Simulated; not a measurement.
## AgBr: spin Hall conductivity from Wannier functions

How well does AgBr turn a charge current into a spin current?

Method: PBE, plane waves, spinors with spin–orbit coupling; Wannier interpolation on the program's states.

The database entry behind the starting cell differs from later determinations by our own check (about 0.6 % short of the room-temperature cell), so it need not match the best structure at ambient conditions.

## 1. The structure

It takes space group Fm-3m (No. 225, cubic). Conventional cell: a = 5.740 Å, b = 5.740 Å, c = 5.740 Å, α = 90.00°, β = 90.00°, γ = 90.00°. Ag has 6 Br at 2.87 Å nearest. Br has 6 Ag at 2.87 Å nearest. Farther neighbours and most contacts between anions are not listed.

The cell is taken from the Crystallography Open Database. 

## 2. SCF on spinors

Without spin–orbit coupling the spin Hall conductivity of a non-magnetic crystal vanishes, so the run uses two-component states. It also sets the energy scale for the windows of the Wannier step. A path through the zone is solved too, as a test for the model.

input.yaml

```yaml
crystal:
  lattice:
    - [0.0, 2.87015, 2.87015]
    - [2.87015, 0.0, 2.87015]
    - [2.87015, 2.87015, 0.0]
  atoms:
    - { symbol: Ag, position: [0.0, 0.0, 0.0] }
    - { symbol: Br, position: [0.5, 0.5, 0.5] }
kpoints:
  mp_grid: { grid: [6, 6, 6], shift: [0.5, 0.5, 0.5] }
  band_path:
    path:
      - [0.0, 0.0, 0.0]
      - [0.5, 0.0, 0.5]
      - [0.625, 0.25, 0.625]
      - [0.375, 0.375, 0.75]
      - [0.0, 0.0, 0.0]
      - [0.5, 0.5, 0.5]
    npoints: 15
scf:
  occupations: { method: fermi_dirac, width: 0.05 }
  n_extra_bands: 4
  max_iter: 120
hamiltonian:
  xc: pbe
magnetization:
  noncollinear: true
  spin_orbit: true
output:
  write_bands: true
  eigenvalues: true
checkpoint:
  write: ck
```

Launch:

```sh
dft run input.yaml --threads 2 --pin off --max-ram 5120MiB --backend cpu --events-out ev --progress --plain --runs-dir out
```

Numbers of over 12 decimals in the logs are rounded to 6 here.

The log of the run:

```text
Warning: crystal.symmetry: narrowed to the stabiliser of the k-point mesh — unitary ops 48 → 12, anti-unitary 48 → 12; excluded 72 operations that carry a point of the 6×6×6 mesh (shift [0.5, 0.5, 0.5]) off the mesh (the run samples exactly the mesh kpoints.mp_grid names, as under crystal.symmetry.detect: false, and its converged state has the mesh's symmetry, not the crystal's; ε∞, the Born charges and the force con [...]
scf.n_extra_bands = 4 over 26 filled bands (N_el = 26.0): the run solves 30 bands
Engine: dft, x86_64-unknown-linux-gnu
Pseudopotentials: kind: paw_fr
Pseudopotential: Ag, paw_fr, valence charge 19, recommended cutoff 420 eV (normal), Ag.paw#standard-fr
Pseudopotential: Br, paw_fr, valence charge 7, recommended cutoff 420 eV (normal), Br.paw#standard-fr
Functional definition: PBE
  parameter kappa = 0.804
  parameter beta = 0.066725
  exchange = pbe_x(kappa = kappa, mu = beta*pi^2/3)
  correlation = pbe_c(beta = beta)
non-collinear run that drives no moment, with spin-orbit: no starting moment large enough to seed its density (crystal.atoms[].spin), no starting occupations that ask for one, no magnetisation constraint and no magnetic field, so the semilocal B_xc is pinned to zero
Crystal: 2 atoms, lattice volume = 47.287 Å³
Basis set: ecut = 420 eV, 941 PW (Γ)
Bands: 30, of which v1, the nominal top of the filled ones, is band 26 counted from 1 (25 counted from 0)
Symmetry: 12 space group operations + 12 with time reversal
k-points: 28 of 216
Projection manifold: j_resolved (fully-relativistic pseudo-atomic orbitals)
Non-local potential: Ag, projectors of the file, l = 0: 3, l = 1: 4, l = 2: 4, l = 3: 2
Non-local potential: Br, projectors of the file, l = 0: 2, l = 1: 4, l = 2: 4
PAW form: soft (Blöchl's): semilocal exchange-correlation on the pseudo side does not see the compensation charge
PAW one-centre angular grid: Ag, 590 points (default); XC on 96 Gauss nodes
PAW one-centre angular grid: Br, 110 points (default); XC on 64 Gauss nodes
Initial density: superposition of atomic densities (chi_scale 0.1, normalization cell, long waves kept (reshape's long-wave potential 0.00 eV rms))
Initial wavefunctions: pseudopotential atomic-orbital guess
Functional: x = pbe(κ = 0.804, μ = 0.219515), c = pbe(β = 0.066725)
SCF iter   1: F=—  HF=-10377.412820 eV  |F-HF|=—  |Δ(HF+E_count)|=         —  Δρ=4.35e-2  dr2=1.11e0  dr2_m=0.00e0 (ungated)  ethr=3.10e-3  |M|=0.00e0 ∫|m|=0.00e0 μB  |m|>n=0.0e0 m-floor=0.0e0 τ_xc=0.0e0  β_m=0.30  ⟨swp⟩=8.5  Hψ=2207  notcnv=0
preconditioner: auto → none  [insulator: Δε(μ)=1.237 eV  Ē_g=9.473 eV  σ=0.050 eV  W_gap=1.00  n_scr=14 (ndim 8)  ℏωp=22.9 eV  f_vac=0.007  D(μ)=0.00/eV (n_scr^D=0)  ε∞_Penn≈6.8]
SCF iter   2: F=—  HF=-10377.052873 eV  |F-HF|=—  |Δ(HF+E_count)|=   3.60e-1  Δρ=9.69e-3  dr2=3.30e-2  dr2_m=0.00e0 (ungated)  ethr=3.10e-3  |M|=0.00e0 ∫|m|=0.00e0 μB  |m|>n=0.0e0 m-floor=0.0e0 τ_xc=0.0e0  β_m=0.32  ⟨swp⟩=3.1  Hψ=813  notcnv=0
SCF iter   3: F=—  HF=-10377.050488 eV  |F-HF|=—  |Δ(HF+E_count)|=   2.38e-3  Δρ=6.21e-3  dr2=5.49e-3  dr2_m=0.00e0 (ungated)  ethr=1.27e-4  |M|=0.00e0 ∫|m|=0.00e0 μB  |m|>n=0.0e0 m-floor=0.0e0 τ_xc=0.0e0  β_m=0.62  ⟨swp⟩=2.3  Hψ=737  notcnv=0
SCF iter   4: F=—  HF=-10377.052321 eV  |F-HF|=—  |Δ(HF+E_count)|=   1.83e-3  Δρ=1.17e-3  dr2=6.34e-4  dr2_m=0.00e0 (ungated)  ethr=2.11e-5  |M|=0.00e0 ∫|m|=0.00e0 μB  |m|>n=0.0e0 m-floor=0.0e0 τ_xc=0.0e0  β_m=0.63  ⟨swp⟩=2.0  Hψ=820  notcnv=0
SCF iter   5: F=—  HF=-10377.052246 eV  |F-HF|=—  |Δ(HF+E_count)|=   7.57e-5  Δρ=1.06e-4  dr2=2.85e-6  dr2_m=0.00e0 (ungated)  ethr=2.44e-6  |M|=0.00e0 ∫|m|=0.00e0 μB  |m|>n=0.0e0 m-floor=0.0e0 τ_xc=0.0e0  β_m=0.76  ⟨swp⟩=2.0  Hψ=631  notcnv=0
SCF iter   6: F=—  HF=-10377.052247 eV  |F-HF|=—  |Δ(HF+E_count)|=   1.27e-6  Δρ=2.68e-5  dr2=2.32e-7  dr2_m=0.00e0 (ungated)  ethr=1.10e-8  |M|=0.00e0 ∫|m|=0.00e0 μB  |m|>n=0.0e0 m-floor=0.0e0 τ_xc=0.0e0  β_m=0.82  ⟨swp⟩=2.0  Hψ=784  notcnv=0
SCF iter   7: F=-10377.052247 eV  HF=-10377.052247 eV  |F-HF|=4.12e-8  |Δ(HF+E_count)|=   2.26e-8  Δρ=1.11e-5  dr2=4.66e-8  dr2_m=0.00e0 (ungated)  ethr=3.85e-10  |M|=0.00e0 ∫|m|=0.00e0 μB  |m|>n=0.0e0 m-floor=0.0e0 τ_xc=0.0e0  ⟨swp⟩=5.1  Hψ=1461  notcnv=0
SCF 1 converged in 7 iterations: F = -10377.052247 eV  dr2 = 4.66e-8
  greatest PAW one-centre occupation: 1.000 electrons in one spin orbital (limit 2), on the Ag atom at site 0 (counted from 0), in its partial waves of l = 0
NSCF: frozen V_eff on 76 k-points
SCF converged after 7 iterations
Magnetization: |M| = 0.0000 μB,  M = (+0.0000, +0.0000, +0.0000) μB
Absolute magnetization: 0.0000 μB (∫|m|)
  site 0: m = (+0.0000, +0.0000, +0.0000) μB, |m| = 0.0000 μB  (R = 1.18 Å)
  site 1: m = (+0.0000, +0.0000, +0.0000) μB, |m| = 0.0000 μB  (R = 1.18 Å)
Free energy (F): -10377.052247 eV
Harris-Foulkes:  -10377.052247 eV  (|F-HF|=4.12e-8)
Internal energy: -10377.052246 eV  (E = F + TS)
E sigma→0 (E₀):  -10377.052247 eV
Entropy (-TS):   -0.000001 eV (-0.000 meV/atom)
Fermi energy:    8.782377 eV
--- Per-component energies (eV) ---
  E_band       = -362.349180
  E_kinetic    = 661.835529
  E_local      = -3324.012046  (includes V_loc(G=0)·N_el)
  E_nonlocal   = 152.287212
  E_hartree    = 1455.588491
  E_xc         = -447.588896
  E_vxc        = -336.151082  (∫ρ·V_xc dr)
  E_paw        = -6153.844340  (= ΣΔE_a)
  E_vpaw       = -427.470303  (= ΣTr[D̂ρ^β])
  E_aug_tail   = 0.000318  (compensation charges beyond the density's cutoff)
  E_ewald      = -2721.318514
  E_smearing   = -0.000001  (= −TS)
  E_closure    = 0.000000  (closes the sum)
  Σ components = -10377.052247   (vs F -10377.052247, Δ=0.00e0)
--- Band table (eV; the first three rows and the last of 28) ---
  k-point 0: bands = [... 22 lower, 6.4780, 6.4780, 6.6675, 6.6675, 9.3126, 9.3126, 17.3273, 17.3273]
  k-point 1: bands = [... 22 lower, 6.6931, 6.6931, 7.4722, 7.4722, 10.7587, 10.7587, 15.8615, 15.8615]
  k-point 2: bands = [... 22 lower, 7.5047, 7.5047, 8.1319, 8.1319, 12.0949, 12.0949, 14.3435, 14.3435]
  k-point 27: bands = [... 22 lower, 7.2897, 7.2897, 7.9796, 7.9796, 12.7623, 12.7623, 13.3660, 13.3660]
```

Run time: 12 s. Hardware: 2 threads of Intel Xeon Platinum 8259CL at 2.50GHz (Skylake/Cascade Lake), shared host; peak memory 0.45 GiB.

Reading the cycles: dr2 is the Hartree energy of the density residual (eV), the measure of convergence; HF is the Harris–Foulkes estimate of the energy, which meets the free energy F at convergence.

Read from the output:

```
Fermi energy                      : 8.782 eV
gap, the smaller of mesh and path : 0.588 eV
```

Electronic bands along the path, in eV, zero at the Fermi level; v1 is the highest filled band, c1 the lowest empty one:

```csv
point,v4,v3,v2,v1,c1,c2,c3,c4
Γ,-2.33,-2.33,-2.33,-2.33,0.10,0.10,9.32,9.32
0.47 of the way,-2.25,-2.25,-2.17,-2.17,2.67,2.67,6.17,6.17
X,-2.78,-2.78,-2.67,-2.67,1.03,1.03,6.49,6.49
0.53 of the way,-2.57,-2.57,-2.47,-2.47,1.50,1.50,6.49,6.49
U,-2.50,-2.50,-1.76,-1.76,2.39,2.39,6.25,6.25
0.47 of the way,-2.40,-2.40,-1.76,-1.76,3.37,3.37,5.75,5.75
K,-2.50,-2.50,-1.76,-1.76,2.39,2.39,6.25,6.25
0.53 of the way,-2.32,-2.32,-0.85,-0.85,2.97,2.97,6.17,6.17
Γ,-2.33,-2.33,-2.33,-2.33,0.10,0.10,9.32,9.32
0.47 of the way,-1.50,-1.50,-1.33,-1.33,2.14,2.14,6.72,6.72
L,-0.63,-0.63,-0.49,-0.49,3.15,3.15,6.02,6.02
```

The run, held to time reversal, converged; its Fermi energy lies at 8.78 eV on this program's zero.

## 3. The Wannier set

Hall sums need up to millions of k-points, far too many to solve directly. Wannier functions carry the Hamiltonian from a coarse mesh to any point. States in the frozen window are kept exactly on the mesh, and the wide outer window gives the s and p orbitals states to project on.

Trial orbitals: Ag 5s, Ag 4d, Br 4s and Br 4p (20 spinor functions). The windows are counted from 8.59 eV, midway between the highest filled and the lowest empty state of the run before: outer to 10.0 eV above it, frozen to -0.1 eV.

input.yaml, the sections that differ from step 2:

```yaml
kpoints:
  mp_grid: { grid: [6, 6, 6], shift: [0.5, 0.5, 0.5] }
checkpoint:
  read: ck
output:
  wannier:
    kmesh: [4, 4, 4]
    projections:
      - { species: Ag, l: s, shell: 5 }
      - { species: Ag, l: d, shell: 4 }
      - { species: Br, l: s, shell: 4 }
      - { species: Br, l: p, shell: 4 }
    seedname: w
    disentanglement:
      window: [-7.02, 18.59]
      frozen_window: [-7.02, 8.53]
      conv_tol: 1.0e-07
      mix: 0.5
    minimise: true
    conv_tol: 1.0e-05
    max_iter: 1500
    write_tb: true
# crystal, scf, hamiltonian, magnetization: as in step 2
```

The log of the run:

```text
Error: inconsistent input (output.wannier, hamiltonian.pseudopotentials): output.wannier: this run holds 24 of the 96 operations that detection took (kpoints.mp_grid). On PAW files bands that the crystal's symmetry makes degenerate can then part by more than the end of the set can be checked for, and the set is refused — give kpoints.mp_grid no shift and equal divisions along equivalent axes; or set crystal.symmetry: { detect: false, analysis: as_solved } (a key that needs symmetry detection or time reversal refuses this as the deck is read), under which the count is checked by the level width alone
```

Run time: 0.15 s. Hardware: 2 threads; peak memory 0.11 GiB.

The run ended with an error.

The program's message: “Error: inconsistent input (output.wannier, hamiltonian.pseudopotentials): output.wannier: this run holds 24 of the 96 operations that detection took (kpoints.mp_grid). On PAW files bands that the crys …”

The step ended without the program's own results. The step is repeated with the windows moved.

## 4. Overlaps and projections

The Wannier step is made anew for this run.

Trial orbitals: Ag 5s, Ag 4d, Br 4s and Br 4p (20 spinor functions). The windows are counted from 8.59 eV, midway between the highest filled and the lowest empty state of the run before: outer to 13.1 eV above it, frozen to -0.5 eV.

input.yaml: that of step 3 with these lines changed.

```diff
@@ -31,6 +31,6 @@
     disentanglement:
-      window: [-7.02, 18.59]
-      frozen_window: [-7.02, 8.53]
+      window: [-7.02, 21.69]
+      frozen_window: [-7.02, 8.13]
       conv_tol: 1.0e-07
-      mix: 0.5
+      mix: 1.0
     minimise: true
```

The log of the run:

```text
Error: inconsistent input (output.wannier, hamiltonian.pseudopotentials): output.wannier: this run holds 24 of the 96 operations that detection took (kpoints.mp_grid). On PAW files bands that the crystal's symmetry makes degenerate can then part by more than the end of the set can be checked for, and the set is refused — give kpoints.mp_grid no shift and equal divisions along equivalent axes; or set crystal.symmetry: { detect: false, analysis: as_solved } (a key that needs symmetry detection or time reversal refuses this as the deck is read), under which the count is checked by the level width alone
```

Elapsed: 0.16 s, on 2 threads; peak memory 0.11 GiB.

The run ended with an error.

The program's message: “Error: inconsistent input (output.wannier, hamiltonian.pseudopotentials): output.wannier: this run holds 24 of the 96 operations that detection took (kpoints.mp_grid). On PAW files bands that the crys …”

The step ended without the program's own results.

## 5. Outcome

| Item | Value |
| --- | --- |
| Hall conductivities | none obtained |

**Reading.** No Hall value is taken from this chain: it ended before the sums over the zone.

[Logs and program files are shortened in this print: banners, set-up blocks, solver, clock and traceback lines can be left out without a mark of their own.]

[Logs are printed without paths, hosts, clocks, repeated set-up lines and the standing remarks that a program may print on its own settings, such as how far it seeks lower states.]

[Hosts, paths, dates, database ids (printed as entryN), source tags and the programs' standing remarks are cut or masked in the printed files.]

[Where a cell is said to come from a database of computed structures, the database is the Materials Project.]

[Lattice constants of own cells that a recipe calls measured were typed without a cited source.]
